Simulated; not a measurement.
Records of electronic-structure calculations. Some values are withheld and marked by numbers in brackets.

```xyz
5
Lattice="4.143 0.000 0.000 -2.071 3.588 0.000 0.000 0.000 21.966" Properties=species:S:1:pos:R:3 subject="Angle-resolved view of monolayer Bi2Se3" method="DFT, PBEsol, plane-wave PAW, scalar-relativistic; PAW set soft_1" program="unnamed code" settings_of_one_run="cutoff 420 eV, 6×6×1 k-mesh, Fermi-Dirac occupations, smearing width 0.02 eV, photon energies (21.2, 60, 1486.7, 8047.8) eV, gaussian fwhm 0.15 eV, lorentzian fwhm at zero 0.1 eV, sample temperature 300 K, light linear, analyser angle 10 deg from the beam (unpolarised) or the polarisation (linear), emission gaussian fwhm 0.2 eV, DOS method Gaussian, spectral half width 0.05 eV, supercell matrix ([1, 0, 0], [0, 1, 0], [0, 0, 1]), primitive lattice ([4.143, 0.0, 0.0], [-2.0715, 3.587943, 0.0], [0.0, 0.0, 21.966184]) Å, paw, PAW set soft 1" cost="2 runs, 12 s in all on 4 threads of AMD EPYC 7B13 (Zen 3), shared host (the runs of this entry)" notes="Spin–orbit coupling is left out, which matters for the heavy atoms here. The affinity uses the Kohn–Sham gap, which is too small, so the true affinity is lower and the true ionisation potential usually higher." ionisation_potential="5.99 eV" electron_affinity_kohn_sham="[1]"
Se    0.000    2.392   14.406
Bi    0.000    0.000   12.866
Se    2.072    1.196   10.983
Bi    0.000    2.392    9.101
Se    0.000    0.000    7.560
```

Fill in the bracketed values.

[1] electron affinity (Kohn–Sham) (Bi2Se3): 5.27 eV. The valence top of monolayer Bi2Se3 lies 5.99 eV below the vacuum and the lowest empty level 5.27 eV.

[Logs are printed without paths, hosts, clocks, repeated set-up lines and the standing remarks that a program may print on its own settings, such as how far it seeks lower states.]

[Hosts, paths, dates, database ids (printed as entryN), source tags and the programs' standing remarks are cut or masked in the printed files.]

[Maps of the electrostatic potential energy from the program leave out the sawtooth potential of an applied field or a dipole correction, so their vacuum need not be flat; work functions include it.]
